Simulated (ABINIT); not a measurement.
**Excitons of InP (F-43m): kernels and approximations**

Wanted: excitons and ε₂ of InP (F-43m), with cost.

Method: PBE and many-body steps on it, plane waves, in ABINIT 10.8.3.

Report form: the programs' logs are mostly left out.

The database entry behind the starting cell differs from later determinations by our own check (0.1 to 0.3 % short, probably kX units), so it need not match the best structure at ambient conditions.

## 1. Set-up

It takes space group F-43m (No. 216, cubic). The conventional cell has a = 5.861 Å, b = 5.861 Å, c = 5.861 Å, α = 90.00°, β = 90.00°, γ = 90.00°. Nearest to In lie 4 P at 2.54 Å. P has 4 In at 2.54 Å nearest. Farther neighbours are not listed.

Coordinates:

```cif
data_structure
_symmetry_space_group_name_H-M 'F-43m'
_symmetry_Int_Tables_number 216
_cell_length_a 5.8610
_cell_length_b 5.8610
_cell_length_c 5.8610
_cell_angle_alpha 90.000
_cell_angle_beta 90.000
_cell_angle_gamma 90.000
_cell_volume 201.33
loop_
_atom_site_label
_atom_site_type_symbol
_atom_site_symmetry_multiplicity
_atom_site_Wyckoff_symbol
_atom_site_fract_x
_atom_site_fract_y
_atom_site_fract_z
_atom_site_occupancy
In1 In 4 a 0.00000 0.00000 0.00000 1
P1 P 4 d 0.25000 0.25000 0.75000 1
```

The cell and positions come from the Crystallography Open Database and are kept as given unless a step says otherwise.

## 2. Empty states on the mesh, 4×4×4 mesh, 135 bands

This step: ABINIT 10.8.3; DFT, PBE, plane waves, norm-conserving pseudopotentials.

The sums over transitions need many empty states on a uniform mesh; this step solves for them.

run.abi reads:

```
acell 3*1.0 Angstrom
rprim 
  -0.000000000000 2.930500000000 2.930500000000
  2.930500000000 -0.000000000000 2.930500000000
  2.930500000000 2.930500000000 -0.000000000000
ntypat 2
znucl 49 15
natom 2
typat 1 2
xred 
  0.000000000000 0.000000000000 0.000000000000
  0.250000000000 0.250000000000 0.250000000000
pp_dirpath "pseudos"
pseudos "In.upf, P.upf"
ecut 33
ngkpt 4 4 4
nshiftk 1
shiftk 0 0 0
kptopt 1
chksymbreak 0
irdden 1
istwfk *1
nband 135
prtvol 0
optdriver 6
gwr_task "HDIAGO"
paral_kgb 0
occopt 1
indata_prefix "in"
outdata_prefix "out"
tmpdata_prefix "tmp"
```

Started as:

```console
$ OMP_NUM_THREADS=1 mpirun -n 4 abinit run.abi > log
```

Elapsed: 44 s, on 4 MPI ranks of Arm Neoverse V2, shared host; peak memory 2.3 GiB.

This step gave:

* gap: 0.7091 eV
* k of the valence top: 0, 0, 0
* k of the conduction bottom: 0, 0, 0
* least direct gap: 0.7091 eV
* k points computed: 8
* lowest point of the top converged band, above the valence top: 89.2566 eV

On this mesh the gap is 0.709 eV.

The density comes from a self-consistent run that is not shown.

## 3. Screening, 4×4×4 mesh, 127 bands, screening to 163.3 eV

The RPA dielectric matrix is built and inverted for each q.

This step: RPA screening on PBE, plane waves, norm-conserving pseudopotentials.

run.abi, as its differences from that of step 2:

```diff
@@ -20,10 +20,11 @@
 chksymbreak 0
-irdden 1
 istwfk *1
-nband 135
-prtvol 0
-optdriver 6
-gwr_task "HDIAGO"
-paral_kgb 0
 occopt 1
+irdwfk 1
+optdriver 3
+nband 127
+ecuteps 6
+inclvkb 2
+awtr 1
+symchi 1
 indata_prefix "in"
```

Wall time 35 s (4 MPI ranks); peak memory 0.94 GiB.

Numbers from this step:

```
ε∞ with local fields, on this mesh, along the program's q direction : 44.46
the same without local fields                                       : 46.94
plasma frequency                                                    : 26.69 eV
plane waves in the screening matrix                                 : 259
```

Local fields lower ε∞ by 5 %. On a Γ-centred mesh this coarse the value itself is usually too large, while a short band sum pulls it down.

## 4. Self-energy, 4×4×4 mesh, 127 bands, screening to 163.3 eV

The self-energy is evaluated for the states that the input lists, and the levels follow from it, in one-shot runs by the linearised quasiparticle equation.

This step: G0W0 on PBE, plane waves, norm-conserving pseudopotentials.

run.abi, as its differences from that of step 3:

```diff
@@ -23,8 +23,15 @@
 irdwfk 1
-optdriver 3
+optdriver 4
 nband 127
+gwcalctyp 0
+ecutsigx 33
+symsigma 1
+nkptgw 1
+kptgw 
+  0.0000000000 0.0000000000 0.0000000000
+bdgw 
+  11 17
 ecuteps 6
-inclvkb 2
-awtr 1
-symchi 1
+irdscr 1
+ppmodel 1
 indata_prefix "in"
```

Wall time 7.4 s (4 MPI ranks); peak memory 0.82 GiB; 29 s of CPU time.

This step gave:

| Property | Result |
| --- | --- |
| G0W0 gap on the points computed | 1.369 eV |
| starting gap on the mesh | 0.7091 eV |
| k of the valence top | 0, 0, 0 |
| k of the conduction bottom | 0, 0, 0 |
| least direct G0W0 gap on the computed points | 1.369 eV |

The gap on the mesh goes from 0.71 eV to 1.37 eV, a correction of +0.66 eV.

The gap opens by 0.660 eV; the next steps shift the empty bands rigidly by 0.660 eV.

## 5. Dielectric constant by perturbation theory

The response to a uniform field gives ε∞, a yardstick for the screening that GW builds on its mesh.

This step: DFT, PBE, linear response to an electric field, plane waves, norm-conserving pseudopotentials.

run.abi reads:

```
acell 3*1.0 Angstrom
rprim 
  -0.000000000000 2.930500000000 2.930500000000
  2.930500000000 -0.000000000000 2.930500000000
  2.930500000000 2.930500000000 -0.000000000000
ntypat 2
znucl 49 15
natom 2
typat 1 2
xred 
  0.000000000000 0.000000000000 0.000000000000
  0.250000000000 0.250000000000 0.250000000000
pp_dirpath "pseudos"
pseudos "In.upf, P.upf"
ecut 33
ngkpt 8 8 8
nshiftk 1
shiftk 0.5 0.5 0.5
chksymbreak 0
ndtset 3
nband 13
occopt 1
istwfk *1
nstep 60
tolwfr1 1e-18
iscf2 -3
rfelfd2 2
kptopt2 2
getwfk2 1
tolwfr2 1e-18
rfelfd3 3
kptopt3 2
getwfk3 1
getddk3 2
tolvrs3 1e-08
rfdir 1 1 1
nqpt2 1
nqpt3 1
qpt 0 0 0
prtwf3 0
prtden 0
optforces1 0
optstress1 0
kptopt1 1
indata_prefix "in"
outdata_prefix "out"
tmpdata_prefix "tmp"
```

Run time: 9.9 min. Hardware: 4 MPI ranks; peak memory 0.85 GiB; 40 min of CPU time.

The field response gives a mean ε∞ of 11.27, which the model screening below takes as its input.

## 6. Excitons

Optical absorption needs the electron-hole interaction, solved here in a basis of vertical transitions on the mesh.

This step: Bethe-Salpeter equation on PBE with a scissors shift, plane waves, norm-conserving pseudopotentials.

run.abi reads:

```
acell 3*1.0 Angstrom
rprim 
  -0.000000000000 2.930500000000 2.930500000000
  2.930500000000 -0.000000000000 2.930500000000
  2.930500000000 2.930500000000 -0.000000000000
ntypat 2
znucl 49 15
natom 2
typat 1 2
xred 
  0.000000000000 0.000000000000 0.000000000000
  0.250000000000 0.250000000000 0.250000000000
pp_dirpath "pseudos"
pseudos "In.upf, P.upf"
ecut 33
ngkpt 4 4 4
nshiftk 1
shiftk 0 0 0
kptopt 1
chksymbreak 0
istwfk *1
occopt 1
irdwfk 1
optdriver 99
bs_calctype 1
mbpt_sciss 0.660 eV
bs_loband 11
nband 15
bs_exchange_term 1
bs_coulomb_term 11
bs_coupling 0
bs_algorithm 1
bs_freq_mesh 0 4 0.05 eV
zcut 0.1 eV
ecuteps 3
ecutwfn 16.5
inclvkb 2
irdscr 1
indata_prefix "in"
outdata_prefix "out"
tmpdata_prefix "tmp"
```

The job ended after 3.5 s (4 MPI ranks; peak memory 0.29 GiB; 14 s of CPU time).

This step gave:

* direct gap of the transition levels: 1.369 eV
* transitions in the window: 384
* first strong exciton (over a fiftieth of the strongest listed): 1.319 eV
* lowest state: 1.319 eV
* binding of the lowest state below the direct gap: 0.04977 eV
* Coulomb term of one mesh cell: 0.06228 eV

The binding is 0.80 times the screened Coulomb term of one mesh cell (0.06 eV), so it is not shown settled.

The lowest state lies at 1.319 eV, 0.050 eV under the direct gap.

Lines within 3 meV are set at the lowest of them, and the highest group, which the list may cut short, is left out. Lines of the exciton spectrum (strongest = 100):

| position (eV) | lines merged | oscillator strength, relative |
| --- | --- | --- |
| 1.319 | 3 | 100 |
| 2.877 | 1 | 25 |
| 2.886 | 2 | 44 |
| 2.927 | 1 | 0.0 |
| 2.933 | 2 | 0.6 |
| 2.955 | 2 | 0.3 |

Mean over the three Cartesian directions of q; broadening 0.1 eV; transition window only. Limits: finite bands, cutoff and mesh; no spin-orbit coupling; coarse k mesh; exciton not shown settled in the k mesh. Table of ε₂ by photon energy; read off at these points:

| photon energy (eV) | BSE | no electron-hole interaction | Kohn-Sham, no shift |
| --- | --- | --- | --- |
| 0.00 | 0 | 0 | 0 |
| 0.10 | 0.234 | 0.188 | 1.27 |
| 0.20 | 0.484 | 0.388 | 2.84 |
| 0.30 | 0.767 | 0.612 | 5.24 |
| 0.45 | 1.31 | 1.03 | 13.6 |
| 0.55 | 1.81 | 1.42 | 30.7 |
| 0.65 | 2.51 | 1.94 | 81.2 |
| 0.75 | 3.57 | 2.69 | 94.0 |
| 0.85 | 5.28 | 3.88 | 36.7 |
| 0.95 | 8.40 | 5.91 | 16.2 |
| 1.05 | 15.0 | 9.87 | 8.86 |
| 1.15 | 31.9 | 19.1 | 5.66 |
| 1.30 | 119 | 74.7 | 3.58 |
| 1.40 | 75.4 | 101 | 2.97 |
| 1.50 | 29.4 | 40.8 | 2.70 |
| 1.60 | 14.4 | 17.7 | 2.67 |
| 1.70 | 8.55 | 9.63 | 2.89 |
| 1.80 | 5.84 | 6.15 | 3.41 |
| 1.90 | 4.46 | 4.42 | 4.42 |
| 2.05 | 3.56 | 3.21 | 8.13 |
| 2.15 | 3.44 | 2.89 | 15.0 |
| 2.25 | 3.66 | 2.82 | 34.9 |
| 2.35 | 4.30 | 3.00 | 72.4 |
| 2.45 | 5.62 | 3.47 | 59.5 |
| 2.55 | 8.35 | 4.41 | 30.7 |
| 2.65 | 14.7 | 6.26 | 13.6 |
| 2.80 | 52.8 | 14.1 | 6.04 |
| 2.90 | 86.4 | 31.8 | 4.26 |
| 3.00 | 43.4 | 70.5 | 3.34 |
| 3.10 | 25.8 | 61.5 | 2.88 |
| 3.20 | 12.9 | 33.6 | 2.70 |
| 3.30 | 7.23 | 14.7 | 2.75 |
| 3.40 | 4.82 | 8.03 | 3.06 |
| 3.50 | 3.62 | 5.24 | 3.72 |
| 3.65 | 2.79 | 3.47 | 6.25 |
| 3.75 | 2.59 | 2.96 | 11.0 |
| 3.85 | 2.61 | 2.76 | 23.6 |
| 3.95 | 2.85 | 2.78 | 34.9 |

## 7. Model screening

run.abi, as its differences from that of step 6:

```diff
@@ -27,5 +27,5 @@
 bs_loband 11
-nband 15
+nband 14
 bs_exchange_term 1
-bs_coulomb_term 11
+bs_coulomb_term 21
 bs_coupling 0
@@ -37,3 +37,4 @@
 inclvkb 2
-irdscr 1
+mdf_epsinf 11.27
+irdden 1
 indata_prefix "in"
```

Wall time 2.6 s (4 MPI ranks); peak memory 0.08 GiB; 10 s of CPU time.

This step gave:

| Property | Result |
| --- | --- |
| direct gap of the transition levels | 1.369 eV |
| transitions in the window | 192 |
| first strong exciton (over a fiftieth of the strongest listed) | 1.143 eV |
| lowest state | 1.143 eV |
| binding of the lowest state below the direct gap | 0.2264 eV |
| Coulomb term of one mesh cell | 0.2457 eV |

The binding is 0.92 times the screened Coulomb term of one mesh cell (0.25 eV), so it is not shown settled.

The lowest state lies at 1.143 eV, 0.226 eV under the direct gap.

## 8. Empty states on the mesh, 6×6×6 mesh, 25 bands

This step: DFT, PBE, plane waves, norm-conserving pseudopotentials.

run.abi reads:

```
acell 3*1.0 Angstrom
rprim 
  -0.000000000000 2.930500000000 2.930500000000
  2.930500000000 -0.000000000000 2.930500000000
  2.930500000000 2.930500000000 -0.000000000000
ntypat 2
znucl 49 15
natom 2
typat 1 2
xred 
  0.000000000000 0.000000000000 0.000000000000
  0.250000000000 0.250000000000 0.250000000000
pp_dirpath "pseudos"
pseudos "In.upf, P.upf"
ecut 33
ngkpt 6 6 6
nshiftk 1
shiftk 0 0 0
kptopt 1
chksymbreak 0
iscf -2
irdden 1
istwfk *1
nband 25
nbdbuf 4
tolwfr 1e-09
nstep 60
prtvol 0
indata_prefix "in"
outdata_prefix "out"
tmpdata_prefix "tmp"
```

The job ended after 6.8 s (4 MPI ranks; peak memory 0.27 GiB).

This step gave:

```yaml
gap: 0.7089 eV
k_of_the_valence_top: 0, 0, 0
k_of_the_conduction_bottom: 0, 0, 0
least_direct_gap: 0.7089 eV
k_points_computed: 16
lowest_point_of_the_top_converged_band_above_the_valence_top: 10.93 eV
```

On this mesh the gap is 0.709 eV.

## 9. k mesh (6×6×6)

This step: Bethe-Salpeter equation on PBE with a scissors shift, plane waves, norm-conserving pseudopotentials.

run.abi, as its differences from that of step 8:

```diff
@@ -20,10 +20,21 @@
 chksymbreak 0
-iscf -2
+istwfk *1
+occopt 1
+irdwfk 1
+optdriver 99
+bs_calctype 1
+mbpt_sciss 0.660 eV
+bs_loband 11
+nband 14
+bs_exchange_term 1
+bs_coulomb_term 21
+bs_coupling 0
+bs_algorithm 1
+bs_freq_mesh 0 4 0.05 eV
+zcut 0.1 eV
+ecuteps 3
+ecutwfn 16.5
+inclvkb 2
+mdf_epsinf 11.27
 irdden 1
-istwfk *1
-nband 25
-nbdbuf 4
-tolwfr 1e-09
-nstep 60
-prtvol 0
 indata_prefix "in"
```

The job ended after 6.7 s (4 MPI ranks; peak memory 0.35 GiB; 26 s of CPU time).

Numbers from this step:

| Quantity | Value |
| --- | --- |
| direct gap of the transition levels | 1.369 eV |
| transitions in the window | 648 |
| first strong exciton (over a fiftieth of the strongest listed) | 1.208 eV |
| lowest state | 1.208 eV |
| binding of the lowest state below the direct gap | 0.1604 eV |
| Coulomb term of one mesh cell | 0.1638 eV |

The binding is 0.98 times the screened Coulomb term of one mesh cell (0.16 eV), so it is not shown settled.

The lowest state lies at 1.208 eV, 0.160 eV under the direct gap.

The window of bands is narrower than in the first exciton run, so this row is not like for like with it.

## 10. Empty states on the mesh, 8×8×8 mesh, 25 bands

This step: DFT, PBE, plane waves, norm-conserving pseudopotentials.

run.abi reads:

```
acell 3*1.0 Angstrom
rprim 
  -0.000000000000 2.930500000000 2.930500000000
  2.930500000000 -0.000000000000 2.930500000000
  2.930500000000 2.930500000000 -0.000000000000
ntypat 2
znucl 49 15
natom 2
typat 1 2
xred 
  0.000000000000 0.000000000000 0.000000000000
  0.250000000000 0.250000000000 0.250000000000
pp_dirpath "pseudos"
pseudos "In.upf, P.upf"
ecut 33
ngkpt 8 8 8
nshiftk 1
shiftk 0 0 0
kptopt 1
chksymbreak 0
iscf -2
irdden 1
istwfk *1
nband 25
nbdbuf 4
tolwfr 1e-09
nstep 60
prtvol 0
indata_prefix "in"
outdata_prefix "out"
tmpdata_prefix "tmp"
```

Wall time 12 s (4 MPI ranks); peak memory 0.29 GiB; 46 s of CPU time.

Numbers from this step:

| Property | Result |
| --- | --- |
| gap | 0.7089 eV |
| k of the valence top | 0, 0, 0 |
| k of the conduction bottom | 0, 0, 0 |
| least direct gap | 0.7089 eV |
| k points computed | 29 |
| lowest point of the top converged band, above the valence top | 10.72 eV |

On this mesh the gap is 0.709 eV.

## 11. k mesh (8×8×8)

This step: Bethe-Salpeter equation on PBE with a scissors shift, plane waves, norm-conserving pseudopotentials.

run.abi, as its differences from that of step 10:

```diff
@@ -20,10 +20,21 @@
 chksymbreak 0
-iscf -2
+istwfk *1
+occopt 1
+irdwfk 1
+optdriver 99
+bs_calctype 1
+mbpt_sciss 0.660 eV
+bs_loband 11
+nband 14
+bs_exchange_term 1
+bs_coulomb_term 21
+bs_coupling 0
+bs_algorithm 1
+bs_freq_mesh 0 4 0.05 eV
+zcut 0.1 eV
+ecuteps 3
+ecutwfn 16.5
+inclvkb 2
+mdf_epsinf 11.27
 irdden 1
-istwfk *1
-nband 25
-nbdbuf 4
-tolwfr 1e-09
-nstep 60
-prtvol 0
 indata_prefix "in"
```

Elapsed: 32 s, on 4 MPI ranks; peak memory 0.47 GiB; 2.1 min of CPU time.

Numbers from this step:

```yaml
direct_gap_of_the_transition_levels: 1.369 eV
transitions_in_the_window: 1536
first_strong_exciton_over_a_fiftieth_of_the_strongest_listed: 1.246 eV
lowest_state: 1.246 eV
binding_of_the_lowest_state_below_the_direct_gap: 0.1223 eV
coulomb_term_of_one_mesh_cell: 0.1228 eV
```

The binding is 1.00 times the screened Coulomb term of one mesh cell (0.12 eV), so it is not shown settled.

The lowest state lies at 1.246 eV, 0.122 eV under the direct gap.

Mean over the three Cartesian directions of q; broadening 0.1 eV; transition window only. Limits: finite bands, cutoff and mesh; no spin-orbit coupling; exciton not shown settled in the k mesh. Table of ε₂ by photon energy; read off at these points:

```csv
photon energy (eV),BSE,no electron-hole interaction,"Kohn-Sham, no shift"
0.00,0,0,0
0.10,0.0425,0.0308,0.173
0.20,0.0875,0.0632,0.385
0.30,0.138,0.0987,0.700
0.45,0.234,0.163,1.77
0.55,0.324,0.220,3.93
0.65,0.449,0.294,10.3
0.75,0.642,0.398,11.9
0.85,0.973,0.557,4.76
0.95,1.62,0.823,2.23
1.05,3.18,1.33,1.36
1.15,7.84,2.49,1.03
1.25,15.0,5.84,0.921
1.30,11.7,9.47,0.923
1.40,4.68,12.7,1.03
1.50,2.32,5.29,1.32
1.60,1.50,2.44,2.01
1.70,1.19,1.48,3.89
1.80,1.11,1.10,8.99
1.90,1.20,0.974,8.08
2.05,1.78,1.05,3.64
2.15,2.88,1.32,4.08
2.25,6.09,1.94,7.21
2.35,12.6,3.63,14.5
2.45,7.91,8.42,17.8
2.55,4.66,8.69,13.6
2.65,4.81,4.42,8.30
2.80,12.0,3.97,4.28
2.90,21.0,6.72,3.83
3.00,18.3,13.8,5.46
3.10,12.1,17.8,9.85
3.20,7.23,14.1,8.18
3.30,4.81,8.75,9.24
3.40,4.08,5.55,12.3
3.50,5.46,3.89,14.6
3.65,11.8,5.18,13.8
3.75,8.88,9.53,8.79
3.85,12.0,8.44,8.51
3.95,14.0,8.86,10.6
```

The window of bands is narrower than in the first exciton run, so this row is not like for like with it.

## 12. Empty states on the mesh, 10×10×10 mesh, 25 bands

This step: DFT, PBE, plane waves, norm-conserving pseudopotentials.

run.abi reads:

```
acell 3*1.0 Angstrom
rprim 
  -0.000000000000 2.930500000000 2.930500000000
  2.930500000000 -0.000000000000 2.930500000000
  2.930500000000 2.930500000000 -0.000000000000
ntypat 2
znucl 49 15
natom 2
typat 1 2
xred 
  0.000000000000 0.000000000000 0.000000000000
  0.250000000000 0.250000000000 0.250000000000
pp_dirpath "pseudos"
pseudos "In.upf, P.upf"
ecut 33
ngkpt 10 10 10
nshiftk 1
shiftk 0 0 0
kptopt 1
chksymbreak 0
iscf -2
irdden 1
istwfk *1
nband 25
nbdbuf 4
tolwfr 1e-09
nstep 60
prtvol 0
indata_prefix "in"
outdata_prefix "out"
tmpdata_prefix "tmp"
```

Elapsed: 16 s, on 4 MPI ranks; peak memory 0.31 GiB; 64 s of CPU time.

Numbers from this step:

* gap: 0.7089 eV
* k of the valence top: 0, 0, 0
* k of the conduction bottom: 0, 0, 0
* least direct gap: 0.7089 eV
* k points computed: 47
* lowest point of the top converged band, above the valence top: 10.79 eV

On this mesh the gap is 0.709 eV.

## 13. k mesh (10×10×10)

This step: Bethe-Salpeter equation on PBE with a scissors shift, plane waves, norm-conserving pseudopotentials.

run.abi, as its differences from that of step 12:

```diff
@@ -20,10 +20,21 @@
 chksymbreak 0
-iscf -2
+istwfk *1
+occopt 1
+irdwfk 1
+optdriver 99
+bs_calctype 1
+mbpt_sciss 0.660 eV
+bs_loband 11
+nband 14
+bs_exchange_term 1
+bs_coulomb_term 21
+bs_coupling 0
+bs_algorithm 1
+bs_freq_mesh 0 4 0.05 eV
+zcut 0.1 eV
+ecuteps 3
+ecutwfn 16.5
+inclvkb 2
+mdf_epsinf 11.27
 irdden 1
-istwfk *1
-nband 25
-nbdbuf 4
-tolwfr 1e-09
-nstep 60
-prtvol 0
 indata_prefix "in"
```

The job ended after 2.5 min (4 MPI ranks; peak memory 0.78 GiB; 10 min of CPU time).

Numbers from this step:

```yaml
direct_gap_of_the_transition_levels: 1.369 eV
transitions_in_the_window: 3000
first_strong_exciton_over_a_fiftieth_of_the_strongest_listed: 1.270 eV
lowest_state: 1.270 eV
binding_of_the_lowest_state_below_the_direct_gap: 0.09849 eV
coulomb_term_of_one_mesh_cell: 0.09826 eV
```

The binding is 1.0 times the screened Coulomb term of one mesh cell (0.10 eV), so it is not shown settled.

The lowest state lies at 1.270 eV, 0.098 eV under the direct gap.

Mean over the three Cartesian directions of q; broadening 0.1 eV; transition window only. Limits: finite bands, cutoff and mesh; no spin-orbit coupling; exciton not shown settled in the k mesh. Table of ε₂ by photon energy; read off at these points:

| photon energy (eV) | BSE | no electron-hole interaction | Kohn-Sham, no shift |
| --- | --- | --- | --- |
| 0.00 | 0 | 0 | 0 |
| 0.10 | 0.0265 | 0.0201 | 0.0974 |
| 0.20 | 0.0543 | 0.0409 | 0.215 |
| 0.30 | 0.0848 | 0.0636 | 0.386 |
| 0.45 | 0.141 | 0.104 | 0.952 |
| 0.55 | 0.190 | 0.138 | 2.07 |
| 0.65 | 0.257 | 0.181 | 5.33 |
| 0.75 | 0.354 | 0.240 | 6.18 |
| 0.85 | 0.512 | 0.328 | 2.55 |
| 0.95 | 0.805 | 0.472 | 1.29 |
| 1.05 | 1.46 | 0.740 | 0.887 |
| 1.15 | 3.32 | 1.35 | 0.788 |
| 1.30 | 7.30 | 4.94 | 0.969 |
| 1.40 | 3.15 | 6.63 | 1.44 |
| 1.50 | 1.57 | 2.84 | 2.83 |
| 1.60 | 1.09 | 1.40 | 6.13 |
| 1.70 | 0.972 | 0.953 | 4.38 |
| 1.80 | 1.07 | 0.829 | 2.37 |
| 1.90 | 1.43 | 0.883 | 2.05 |
| 2.05 | 3.57 | 1.40 | 3.39 |
| 2.15 | 7.62 | 2.64 | 7.11 |
| 2.25 | 5.28 | 5.87 | 10.7 |
| 2.35 | 2.93 | 4.75 | 9.62 |
| 2.45 | 2.63 | 2.49 | 11.5 |
| 2.55 | 3.55 | 2.06 | 7.25 |
| 2.65 | 6.83 | 2.54 | 6.41 |
| 2.75 | 13.6 | 4.44 | 8.24 |
| 2.80 | 13.5 | 6.58 | 7.51 |
| 2.90 | 12.1 | 10.8 | 8.10 |
| 2.95 | 13.9 | 9.77 | 9.79 |
| 3.00 | 13.6 | 9.47 | 10.4 |
| 3.10 | 8.22 | 11.6 | 10.5 |
| 3.20 | 7.63 | 7.65 | 10.0 |
| 3.30 | 9.89 | 6.28 | 11.9 |
| 3.40 | 8.42 | 8.26 | 9.12 |
| 3.50 | 11.4 | 7.15 | 7.70 |
| 3.65 | 11.4 | 10.4 | 7.84 |
| 3.75 | 10.9 | 10.6 | 7.79 |
| 3.85 | 12.2 | 9.97 | 10.7 |
| 3.95 | 8.55 | 11.8 | 15.5 |

The window of bands is narrower than in the first exciton run, so this row is not like for like with it.

## 14. Empty states on the mesh, 12×12×12 mesh, 25 bands

This step: DFT, PBE, plane waves, norm-conserving pseudopotentials.

run.abi reads:

```
acell 3*1.0 Angstrom
rprim 
  -0.000000000000 2.930500000000 2.930500000000
  2.930500000000 -0.000000000000 2.930500000000
  2.930500000000 2.930500000000 -0.000000000000
ntypat 2
znucl 49 15
natom 2
typat 1 2
xred 
  0.000000000000 0.000000000000 0.000000000000
  0.250000000000 0.250000000000 0.250000000000
pp_dirpath "pseudos"
pseudos "In.upf, P.upf"
ecut 33
ngkpt 12 12 12
nshiftk 1
shiftk 0 0 0
kptopt 1
chksymbreak 0
iscf -2
irdden 1
istwfk *1
nband 25
nbdbuf 4
tolwfr 1e-09
nstep 60
prtvol 0
indata_prefix "in"
outdata_prefix "out"
tmpdata_prefix "tmp"
```

Wall time 24 s (4 MPI ranks); peak memory 0.34 GiB; 95 s of CPU time.

This step gave:

* gap: 0.7089 eV
* k of the valence top: 0, 0, 0
* k of the conduction bottom: 0, 0, 0
* least direct gap: 0.7089 eV
* k points computed: 72
* lowest point of the top converged band, above the valence top: 10.88 eV

On this mesh the gap is 0.709 eV.

(Continued in part 2 of 2.)

[Paths, hosts, dates, memory and timing lines, banners, echoed tables and standing remarks are left out of the program output.]

[Logs are printed without paths, hosts, clocks, repeated set-up lines and the standing remarks that a program may print on its own settings, such as how far it seeks lower states.]

[Runs of the session that timed out or met a known fault of the program may be left out.]

[Hosts, paths, dates, database ids (printed as entryN), source tags and the programs' standing remarks are cut or masked in the printed files.]

[G0W0 gaps are taken among the corrected bands and points alone; a level outside them can change the order at an edge.]

[Where the unnamed code stands beside ABINIT at settings called matched, ABINIT's density can come from a denser mesh and the files from another edition; pairs whose starting gaps differed by over 0.03 eV were left out, so agreement reads better than it is.]
